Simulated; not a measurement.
# TlCl (Fm-3m): converging a phonon calculation, part 4 of 4

How do the frequencies of TlCl (Fm-3m) move with q mesh, k mesh and cutoff?

DFT LDA, scalar-relativistic, plane waves, PAW; PAW set soft_1.

So far. Step 11 (Another k mesh, q mesh 2×2×2): The highest optical mode at the zone centre (no LO-TO term) is 89.5 cm⁻¹, +0.0 cm⁻¹ against the base run. Step 12 (Another k mesh, k-mesh 12×12×12, q mesh 2×2×2): The highest optical mode at the zone centre (no LO-TO term) is 89.5 cm⁻¹, +0.0 cm⁻¹ against the base run. The relaxed cell has a = 6.197 Å (conventional setting).

### Step 16. Another cutoff, cutoff 290 eV, q mesh 2×2×2

The cutoff is set to 290 eV on a small fixed q mesh.

Input file input.yaml:

```yaml
crystal:
  lattice:
    - [0.0, 3.0983648508, 3.0983648508]
    - [3.0983648508, 0.0, 3.0983648508]
    - [3.0983648508, 3.0983648508, 0.0]
  atoms:
    - { symbol: Tl, position: [0.0, 0.0, 0.0] }
    - { symbol: Cl, position: [0.5, 0.5, 0.5] }
kpoints:
  mp_grid: { grid: [8, 8, 8] }
hamiltonian:
  xc: lda
  pseudopotentials: { kind: paw, paw: { folder: soft_1 }, xc_functional: pbe }
scf:
  occupations: { method: fixed }
output:
  eigenvalues: true
phonons:
  method: dfpt
  qmesh: [2, 2, 2]
  temperatures: { t_max: 1000, t_step: 50 }
  qpath:
    path:
      - [[0.0, 0.0, 0.0], [0.5, 0.0, 0.5], [0.625, 0.25, 0.625]]
      - [[0.375, 0.375, 0.75], [0.0, 0.0, 0.0], [0.5, 0.5, 0.5], [0.5, 0.25, 0.75], [0.5, 0.0, 0.5]]
    npoints: 10
basis:
  ecutwfc: 290
```

On the command line:

```bash
> dft run input.yaml --threads 4 --pin off --max-ram 10240MiB --backend cpu --events-out ev --progress --plain --runs-dir out
```

Numbers of over 12 decimals in the logs are rounded to 6 here.

What it wrote:

```text
[...]
Crystal: 2 atoms, lattice volume = 59.488 Å³
Basis set: ecut = 290 eV, 645 PW (Γ), exchange–correlation on 50×50×50 points (8 copies of the dense FFT grid, shifted against one another)
Bands: 14, of which v1, the nominal top of the filled ones, is band 10 counted from 1 (9 counted from 0)
Symmetry: 48 space group operations
k-points: 29 of 512
[...]
SCF iter   1: F=—  HF=-12194.668870 eV  |F-HF|=—  |Δ(HF+E_count)|=         —  Δρ=4.13e-2  dr2=1.95e0  ethr=3.10e-3  ⟨swp⟩=4.7  Hψ=1946  notcnv=0  defer=35
[...]
SCF iter   8: F=-12193.983042 eV  HF=-12193.983042 eV  |F-HF|=5.46e-12  |Δ(HF+E_count)|=  5.71e-10  Δρ=7.42e-8  dr2=3.19e-12  ethr=1.00e-12  ⟨swp⟩=7.8  Hψ=3045  notcnv=0
SCF 1 converged in 8 iterations: F = -12193.983042 eV  dr2 = 3.19e-12
[...]
k-points: 59 of 512 (irreducible under 8 space group operations, time reversal used)
[...]
SCF iter   5: F=-12193.983042 eV  HF=-12193.983042 eV  |F-HF|=2.91e-11  |Δ(HF+E_count)|=  4.91e-11  Δρ=2.01e-7  dr2=3.05e-11  ethr=1.00e-12  ⟨swp⟩=5.6  Hψ=3399  notcnv=0
SCF 2 converged in 5 iterations: F = -12193.983042 eV  dr2 = 3.05e-11
[...]
SCF converged after 8 iterations
Free energy (F): -12193.983042 eV
[...]
Internal energy: -12193.983042 eV  (E = F + TS)
E sigma→0 (E₀):  -12193.983042 eV
Fermi energy:    5.001101 eV
[...]
--- Band table (eV; the first three rows and the last of 29) ---
  k-point 0: bands = [... 6 lower, 0.5393, 2.5511, 2.5511, 2.5511, 12.0038, 12.0038, 12.0038, 13.4457]
  k-point 1: bands = [... 6 lower, 0.2170, 2.5860, 2.5860, 2.9545, 10.6018, 11.3390, 11.3390, 13.3169]
  k-point 2: bands = [... 6 lower, -0.3275, 2.6740, 2.6740, 3.7430, 8.8002, 10.3324, 10.3324, 13.2644]
  k-point 28: bands = [... 6 lower, 0.1963, 1.4853, 1.4853, 3.8092, 9.0431, 9.7825, 9.7825, 14.5581]
[...]
ASR residual: 1.944e-5 → 0.000e0 eV/Å²; symmetrization residual: 1.430e-6 eV/Å²
  ASR residual per site (eV/Å²): 1.94e-5 5.60e-6
  Γ frequencies (cm⁻¹): 0.00 0.00 0.00 89.00 89.00 89.00
[...]
ε∞ (high-frequency dielectric tensor):
        5.133799    -0.000000     0.000000
        0.000000     5.133799    -0.000000
        0.000000     0.000000     5.133799
[...]
Born effective charges Z* (e; rows j = field, columns β = displacement):
    site 0:
         1.92423    0.00000   -0.00000
        -0.00000    1.92423    0.00000
        -0.00000    0.00000    1.92423
    site 1:
        -1.92423   -0.00000    0.00000
         0.00000   -1.92423   -0.00000
         0.00000   -0.00000   -1.92423
  Z* charge neutrality: 2.229e-5 e pre-enforcement
[...]
optical modes at Γ without the LO–TO term, one row a degenerate level:
      ω (cm⁻¹)  modes    IR ((D/Å)²/amu)
         89.00      3             8.4830
  optical modes at Γ + LO–TO along q̂ = [1.0000, 0.0000, 0.0000]:
      ω (cm⁻¹)  modes    IR ((D/Å)²/amu)
         89.00      2             5.6553
        166.34      1             2.8277
  optical modes at Γ + LO–TO along q̂ = [0.0000, 1.0000, 0.0000]:
      ω (cm⁻¹)  modes    IR ((D/Å)²/amu)
         89.00      2             5.6553
        166.34      1             2.8277
  optical modes at Γ + LO–TO along q̂ = [0.0000, 0.0000, 1.0000]:
      ω (cm⁻¹)  modes    IR ((D/Å)²/amu)
         89.00      2             5.6553
        166.34      1             2.8277
--- Phonons (arbitrary-q DFPT): 3 irreducible q on the 2×2×2 mesh ---
[...]
interpolated dispersion: 63 rows × 6 modes
[...]
```

Wall time 8.5 s (4 threads of Intel Xeon Platinum 8488C (Sapphire Rapids), shared host); peak memory 0.61 GiB; 30 s of CPU time.

The run finished; it serves as a test, and its numbers are not taken as the result.

### Step 17. Another cutoff, cutoff 360 eV, q mesh 2×2×2

The cutoff is set to 360 eV on a small fixed q mesh.

Edit input.yaml of step 16 so:

```diff
@@ -27,2 +27,2 @@
 basis:
-  ecutwfc: 290
+  ecutwfc: 360
```

What it wrote:

```text
[...]
Crystal: 2 atoms, lattice volume = 59.488 Å³
Basis set: ecut = 360 eV, 941 PW (Γ), exchange–correlation on 60×60×60 points (8 copies of the dense FFT grid, shifted against one another)
Bands: 14, of which v1, the nominal top of the filled ones, is band 10 counted from 1 (9 counted from 0)
Symmetry: 48 space group operations
k-points: 29 of 512
[...]
optical modes at Γ + LO–TO along q̂ = [0.0000, 1.0000, 0.0000]:
      ω (cm⁻¹)  modes    IR ((D/Å)²/amu)
         89.45      2             5.6648
        166.56      1             2.8324
  optical modes at Γ + LO–TO along q̂ = [0.0000, 0.0000, 1.0000]:
      ω (cm⁻¹)  modes    IR ((D/Å)²/amu)
         89.45      2             5.6648
        166.56      1             2.8324
--- Phonons (arbitrary-q DFPT): 3 irreducible q on the 2×2×2 mesh ---
[...]
interpolated dispersion: 63 rows × 6 modes
[...]
[key lines of the parts left out:]
SCF converged after 9 iterations
Free energy (F): -12194.012965 eV
Fermi energy:    5.002492 eV
```

Elapsed: 10 s, on 4 threads; peak memory 0.68 GiB.

Frequencies (cm⁻¹) solved at each irreducible wavevector; negative means imaginary. Frequencies by wavevector, by row:

| q in reciprocal lattice units | star | mode 1 | mode 2 | mode 3 | mode 4 | mode 5 | mode 6 |
| --- | --- | --- | --- | --- | --- | --- | --- |
| 0 0 0 | 1 | 0 | 0 | 0 | 89.5 | 89.5 | 89.5 |
| 0 0 -0.5 | 4 | 38.1 | 38.1 | 71.1 | 128.5 | 128.5 | 164.2 |
| 0 -0.5 -0.5 | 3 | -13.6 | 12.1 | 12.1 | 69.8 | 81.6 | 81.6 |

The highest optical mode at the zone centre (no LO-TO term) is 89.5 cm⁻¹, -0.1 cm⁻¹ against the base run.

### Step 18. Another cutoff, cutoff 550 eV, q mesh 2×2×2

The cutoff is set to 550 eV on a small fixed q mesh.

Edit input.yaml of step 17 so:

```diff
@@ -27,2 +27,2 @@
 basis:
-  ecutwfc: 360
+  ecutwfc: 550
```

What it wrote:

```text
[...]
Crystal: 2 atoms, lattice volume = 59.488 Å³
Basis set: ecut = 550 eV, 1807 PW (Γ), exchange–correlation on 72×72×72 points (8 copies of the dense FFT grid, shifted against one another)
Bands: 14, of which v1, the nominal top of the filled ones, is band 10 counted from 1 (9 counted from 0)
Symmetry: 48 space group operations
k-points: 29 of 512
[...]
optical modes at Γ + LO–TO along q̂ = [0.0000, 1.0000, 0.0000]:
      ω (cm⁻¹)  modes    IR ((D/Å)²/amu)
         89.48      2             5.6699
        166.48      1             2.8349
  optical modes at Γ + LO–TO along q̂ = [0.0000, 0.0000, 1.0000]:
      ω (cm⁻¹)  modes    IR ((D/Å)²/amu)
         89.48      2             5.6699
        166.48      1             2.8349
--- Phonons (arbitrary-q DFPT): 3 irreducible q on the 2×2×2 mesh ---
[...]
interpolated dispersion: 63 rows × 6 modes
[...]
[key lines of the parts left out:]
SCF converged after 9 iterations
Free energy (F): -12194.014453 eV
Fermi energy:    5.002454 eV
```

Elapsed: 24 s, on 4 threads; peak memory 0.84 GiB.

The highest optical mode at the zone centre (no LO-TO term) is 89.5 cm⁻¹, -0.0 cm⁻¹ against the base run.

### Step 19. Summary of results

- highest optical mode at the zone centre (no LO-TO term), k-mesh 2×2×2: -87.6 cm⁻¹
- highest optical mode at the zone centre (no LO-TO term), k-mesh 4×4×4: 85.9 cm⁻¹
- highest optical mode at the zone centre (no LO-TO term), k-mesh 6×6×6: 89.3 cm⁻¹
- highest optical mode at the zone centre (no LO-TO term), k-mesh 8×8×8: 89.5 cm⁻¹
- highest optical mode at the zone centre (no LO-TO term), k-mesh 12×12×12: 89.5 cm⁻¹
- highest optical mode at the zone centre (no LO-TO term), cutoff 170 eV: 76.1 cm⁻¹
- highest optical mode at the zone centre (no LO-TO term), cutoff 230 eV: 94.2 cm⁻¹
- highest optical mode at the zone centre (no LO-TO term), cutoff 290 eV: 89.0 cm⁻¹
- highest optical mode at the zone centre (no LO-TO term), cutoff 360 eV: 89.5 cm⁻¹
- highest optical mode at the zone centre (no LO-TO term), cutoff 550 eV: 89.5 cm⁻¹

What this shows: The base run has imaginary modes (down to 14i cm⁻¹), and the series also tests whether they stay. Over the whole q mesh series, coarse runs included, the lowest frequency on the path runs from -47.3 to -13.0 cm⁻¹; from 4×4×4 on it stays within 0.5 cm⁻¹ of the finest run (6×6×6), against a tolerance of 1.0. The k mesh changes along this series too, so part of the change is its. Over the whole k mesh series, coarse runs included, the lowest mode on the q mesh (acoustic modes at Γ apart) runs from -177.9 to -13.0 cm⁻¹; from 8×8×8 on all solved modes stay within 0.5 cm⁻¹ of the finest run (12×12×12), against a tolerance of 1.6. Over the whole cutoff series, coarse runs included, the lowest mode on the q mesh (acoustic modes at Γ apart) runs from -14.6 to 14.7 cm⁻¹; from 290 eV on all solved modes stay within 1.1 cm⁻¹ of the finest run (550 eV), against a tolerance of 1.6. All runs share the cell relaxed at the base settings, which is not exactly at rest under another k mesh or cutoff. Spin-orbit coupling is left out, which can matter for the heavy elements here. The PAW files were made for PBE and serve the other functionals too. These are harmonic frequencies at zero temperature: anharmonic shifts, linewidths and thermal expansion are left out.

[Logs are printed without paths, hosts, clocks, repeated set-up lines and the standing remarks that a program may print on its own settings, such as how far it seeks lower states.]

[Hosts, paths, dates, database ids (printed as entryN), source tags and the programs' standing remarks are cut or masked in the printed files.]
